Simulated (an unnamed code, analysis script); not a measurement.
# TlNiI3: anisotropy, cost against accuracy

Wanted: the easy axis, the anisotropy energy and the orbital moments of TlNiI3, with the cost of each level.

Calculated with the unnamed code; BLYP with U = 6 eV on Ni d, PAW set soft_2 (files made for PBE).

This account leaves out most program logs.

### Step 1. Set-up

The structure is cubic, space group Pm-3m (No. 221). The conventional cell has a = 5.536 Å, b = 5.536 Å, c = 5.536 Å, α = 90.00°, β = 90.00°, γ = 90.00°. Nearest to Ni lie 6 I at 2.77 Å. Nearest to Tl lie 12 I at 3.91 Å. Nearest to I lie 2 Ni at 2.77 Å. Invented: MnTlCl3 (Pm-3m) with I for Cl, Ni for Mn. Farther neighbours and most contacts between anions are not listed.

The cell was made by swapping elements in a known structure type, so the compound is hypothetical in this form.

### Step 2. The collinear state

The work starts on two spin channels, which tell the size of the moments.

Input file input.yaml:

```yaml
crystal:
  lattice:
    - [5.536465, 0.0, 0.0]
    - [0.0, 5.536465, 0.0]
    - [0.0, 0.0, 5.536465]
  atoms:
    - { symbol: Ni, position: [0.5, 0.5, 0.5], spin: 2.0 }
    - { symbol: Tl, position: [0.0, 0.0, 0.0] }
    - { symbol: I, position: [0.0, 0.5, 0.5] }
    - { symbol: I, position: [0.5, 0.5, 0.0] }
    - { symbol: I, position: [0.5, 0.0, 0.5] }
magnetization:
  spin_polarized: true
kpoints:
  mp_grid: { grid: [3, 3, 3] }
hamiltonian:
  xc: blyp
  hubbard: { sites: [{ species: Ni, l: d, u_eff: 6.0 }] }
scf:
  occupations: { method: fermi_dirac, width: 0.02 }
  max_iter: 120
  convergence: { dr2_threshold: 1.0e-08 }
```

On the command line:

```
> dft run input.yaml --threads 1 --pin off --max-ram 3072MiB --backend cpu --events-out ev --progress --plain --runs-dir out
```

Run time: 30 s. Hardware: 1 thread of Arm Neoverse V2, shared host; peak memory 0.63 GiB.

Spin moment in the atom's sphere by atom:

| atom | spin moment in the atom's sphere (μB) |
| --- | --- |
| Ni1 | 1.65 |
| Tl2 | 0.00 |
| I3 | 0.07 |
| I4 | 0.07 |
| I5 | 0.07 |

Tables count atoms from 1; parts of the log count from 0.

The run ends ferromagnetic, with a net moment of 2 μB a cell. With one Ni atom carrying the moment, parallel order of its images is forced by the cell, not found.

The folder named start holds the saved collinear state.

### Step 3. Moments along [001], mesh 2×2×2

Spin–orbit coupling ties the moments to the lattice. One self-consistent run is made for each direction, alike in all else.

input.yaml, the sections that differ from step 2:

```yaml
crystal:
  lattice:
    - [5.536465, 0.0, 0.0]
    - [0.0, 5.536465, 0.0]
    - [0.0, 0.0, 5.536465]
  atoms:
    - { symbol: Ni, position: [0.5, 0.5, 0.5], spin: 1.65, spin_axis: [0.0, 0.0, 1.0] }
    - { symbol: Tl, position: [0.0, 0.0, 0.0] }
    - { symbol: I, position: [0.0, 0.5, 0.5] }
    - { symbol: I, position: [0.5, 0.5, 0.0] }
    - { symbol: I, position: [0.5, 0.0, 0.5] }
kpoints:
  mp_grid: { grid: [2, 2, 2] }
basis:
  ecutwfc: 420.0
magnetization:
  noncollinear: true
  spin_orbit: true
output:
  hubbard: { sites: [{ species: Ni, l: d }] }
checkpoint:
  read: start
  write: ck
  compress: false
  write_wavefunctions: false
  write_every: 100000
# hamiltonian, scf: as in step 2
```

Run time: 1.8 min. Hardware: 1 thread; peak memory 1 GiB.

It ends ferromagnetic, with 1.48 μB on the largest site. The orbital moment of Ni no. 1 has a size of 0.16 μB.

Orbital moment of the d or f shell by atom:

| atom | x (μB) | y (μB) | z (μB) | size |
| --- | --- | --- | --- | --- |
| Ni1 | 0.000 | 0.000 | 0.162 | 0.162 |

### Step 4. Moments along [110], mesh 2×2×2

Edit input.yaml of step 3 so:

```diff
@@ -6,3 +6,3 @@
   atoms:
-    - { symbol: Ni, position: [0.5, 0.5, 0.5], spin: 1.65, spin_axis: [0.0, 0.0, 1.0] }
+    - { symbol: Ni, position: [0.5, 0.5, 0.5], spin: 1.65, spin_axis: [0.707107, 0.707107, 0.0] }
     - { symbol: Tl, position: [0.0, 0.0, 0.0] }
```

The job ended after 2.1 min (1 thread; peak memory 1 GiB).

It ends ferromagnetic, with 1.48 μB on the largest site. The orbital moment of Ni no. 1 has a size of 0.16 μB.

### Step 5. Moments along [111], mesh 2×2×2

Edit input.yaml of step 4 so:

```diff
@@ -6,3 +6,3 @@
   atoms:
-    - { symbol: Ni, position: [0.5, 0.5, 0.5], spin: 1.65, spin_axis: [0.707107, 0.707107, 0.0] }
+    - { symbol: Ni, position: [0.5, 0.5, 0.5], spin: 1.65, spin_axis: [0.57735, 0.57735, 0.57735] }
     - { symbol: Tl, position: [0.0, 0.0, 0.0] }
```

It took 75 s on 1 thread; peak memory 0.97 GiB.

It ends ferromagnetic, with 1.48 μB on the largest site. The orbital moment of Ni no. 1 has a size of 0.16 μB.

### Step 6. Moments along [001], mesh 3×3×3

The anisotropy is a small difference of large sums over k, so the mesh is changed to 3×3×3.

Edit input.yaml of step 5 so:

```diff
@@ -6,3 +6,3 @@
   atoms:
-    - { symbol: Ni, position: [0.5, 0.5, 0.5], spin: 1.65, spin_axis: [0.57735, 0.57735, 0.57735] }
+    - { symbol: Ni, position: [0.5, 0.5, 0.5], spin: 1.65, spin_axis: [0.0, 0.0, 1.0] }
     - { symbol: Tl, position: [0.0, 0.0, 0.0] }
@@ -12,3 +12,3 @@
 kpoints:
-  mp_grid: { grid: [2, 2, 2] }
+  mp_grid: { grid: [3, 3, 3] }
 hamiltonian:
```

It took 84 s on 1 thread; peak memory 1 GiB.

It ends ferromagnetic, with 1.63 μB on the largest site. The orbital moment of Ni no. 1 has a size of 0.15 μB.

For the largest orbital moment of the d or f shell, step 3 gave 0.162 μB; this run, with k-mesh 3×3×3, gives 0.149 μB (-8 %).

### Step 7. Force theorem on 3×3×3

The force theorem adds spin–orbit coupling to the states of one collinear run, with charge and longitudinal magnetisation frozen, and gives all directions at once.

input.yaml, the sections that differ from step 6:

```yaml
crystal:
  lattice:
    - [5.536465, 0.0, 0.0]
    - [0.0, 5.536465, 0.0]
    - [0.0, 0.0, 5.536465]
  atoms:
    - { symbol: Ni, position: [0.5, 0.5, 0.5], spin: 1.65 }
    - { symbol: Tl, position: [0.0, 0.0, 0.0] }
    - { symbol: I, position: [0.0, 0.5, 0.5] }
    - { symbol: I, position: [0.5, 0.5, 0.0] }
    - { symbol: I, position: [0.5, 0.0, 0.5] }
magnetization:
  spin_polarized: true
output:
  eigenstates:
    nscf_kmesh: { grid: [3, 3, 3] }
    top_band: c78
    magnetocrystalline_anisotropy:
      directions:
        - [0.0, 0.0, 1.0]
        - [0.707107, 0.707107, 0.0]
        - [0.57735, 0.57735, 0.57735]
checkpoint:
  read: start
# kpoints, hamiltonian, scf, basis: as in step 6
```

Wall time 3.5 min (1 thread); peak memory 0.63 GiB.

magnetocrystalline_anisotropy.tsv:

```text
# direction_x	direction_y	direction_z	energy_mev	energy_tetrahedra_mev	beyond_first_order_mev	atom_0_mev	atom_1_mev	atom_2_mev	atom_3_mev	atom_4_mev	orbital_0_along_direction_mub	orbital_1_along_direction_mub	orbital_2_along_direction_mub	orbital_3_along_direction_mub	orbital_4_along_direction_mub
# format = dft-magnetocrystalline-anisotropy/3
# nscf_kmesh_grid = 3 3 3
# nscf_kmesh_shift = 0 0 0
# n_bands = 119
# occupation_method = fermi_dirac
# smearing_width_ev = 0.02
# xc_rung = gga
# a1_ang = 5.53646 0 0
# a2_ang = 0 5.53646 0
# a3_ang = 0 0 5.53646
# atom = 0 Ni 0.5 0.5 0.5
# atom = 1 Tl 0 0 0
# atom = 2 I 0 0.5 0.5
# atom = 3 I 0.5 0.5 0
# atom = 4 I 0.5 0 0.5
# kernel_functional = own
# kernel_scale = 1.01679
# goldstone_residual = 0.011747
# bands_end_over_fermi_ev = 28.488
# easy_direction_run = 2
# easy_direction_tetrahedra = 0
0	0	1	0	0	0.220514	0	0	0	0	0	0.144074	0.000248346	0.0071608	-7.00369e-05	0.0071608
0.707107	0.707107	0	-0.256159	0.00185153	0.208471	0.0361497	-0.0124036	-0.41353	-0.175448	-0.41353	0.143443	0.000228301	0.0022054	0.00637585	0.0022054
0.57735	0.57735	0.57735	-0.426286	0.00249216	0.335814	0.0538699	-0.0198291	-0.575177	-0.449068	-0.575177	0.143096	0.000209411	0.00270717	0.00270717	0.00270717
```

### Step 8. Moments along [001], mesh 3×3×3

A narrower smearing tests how far the result hangs on the filling of levels near the Fermi energy.

Input file input.yaml:

```yaml
crystal:
  lattice:
    - [5.536465, 0.0, 0.0]
    - [0.0, 5.536465, 0.0]
    - [0.0, 0.0, 5.536465]
  atoms:
    - { symbol: Ni, position: [0.5, 0.5, 0.5], spin: 1.65, spin_axis: [0.0, 0.0, 1.0] }
    - { symbol: Tl, position: [0.0, 0.0, 0.0] }
    - { symbol: I, position: [0.0, 0.5, 0.5] }
    - { symbol: I, position: [0.5, 0.5, 0.0] }
    - { symbol: I, position: [0.5, 0.0, 0.5] }
kpoints:
  mp_grid: { grid: [3, 3, 3] }
hamiltonian:
  xc: blyp
  hubbard: { sites: [{ species: Ni, l: d, u_eff: 6.0 }] }
scf:
  occupations: { method: fermi_dirac, width: 0.01 }
  max_iter: 120
  convergence: { dr2_threshold: 1.0e-08 }
basis:
  ecutwfc: 420.0
magnetization:
  noncollinear: true
  spin_orbit: true
output:
  hubbard: { sites: [{ species: Ni, l: d }] }
checkpoint:
  read: start
  write: ck
  compress: false
  write_wavefunctions: false
  write_every: 100000
```

Wall time 73 s (1 thread); peak memory 1.1 GiB.

It ends ferromagnetic, with 1.64 μB on the largest site. The orbital moment of Ni no. 1 has a size of 0.15 μB.

The spin–orbit runs not shown (4) differ from those above in the direction alone.

### Step 9. Spin and orbital moments

Atoms are numbered from 1 in the order of the input (the log counts from 0); those that repeat these sizes, with either sign, are left out. Spin and orbital moments of the d and f shells:

| method | basis | mesh | direction | atom | shell spin along it (μB) | orbital moment along it (μB) |
| --- | --- | --- | --- | --- | --- | --- |
| self-consistent | PAW | 2x2x2 | [001] | Ni no. 1 | 1.438 | 0.1623 |
| self-consistent | PAW | 2x2x2 | [110] | Ni no. 1 | 1.438 | 0.1627 |
| self-consistent | PAW | 2x2x2 | [111] | Ni no. 1 | 1.439 | 0.1629 |
| self-consistent | PAW | 3x3x3 | [001] | Ni no. 1 | 1.574 | 0.1494 |
| self-consistent | PAW | 3x3x3 | [110] | Ni no. 1 | 1.572 | 0.149 |
| self-consistent | PAW | 3x3x3 | [111] | Ni no. 1 | 1.571 | 0.149 |
| self-consistent | PAW | 3x3x3 | [001] | Ni no. 1 | 1.579 | 0.15 |
| self-consistent | PAW | 3x3x3 | [110] | Ni no. 1 | 1.579 | 0.1498 |
| self-consistent | PAW | 3x3x3 | [111] | Ni no. 1 | 1.578 | 0.1497 |

### Step 10. What came out

```json
{
  "shell spin of Ni no. 1, moments [001]": "1.58 μB",
  "orbital moment of Ni no. 1 along its axis, moments [001]": "0.15 μB"
}
```

In words: On Ni no. 1 the orbital moment is parallel to the spin and runs from 0.15 to 0.16 μB over directions and meshes. Between directions the runs differ in their moments or in the partial filling of levels by more than a turn of the moments should cause, so their energies are not subtracted and no easy axis is named. The runs on the finest mesh spread over 0.21 meV a cell. Only this order was carried on, and the real compound can order otherwise.

[Logs and program files are shortened in this print: banners, set-up blocks, solver, clock and traceback lines can be left out without a mark of their own.]

[Logs are printed without paths, hosts, clocks, repeated set-up lines and the standing remarks that a program may print on its own settings, such as how far it seeks lower states.]

[Hosts, paths, dates, database ids (printed as entryN), source tags and the programs' standing remarks are cut or masked in the printed files.]
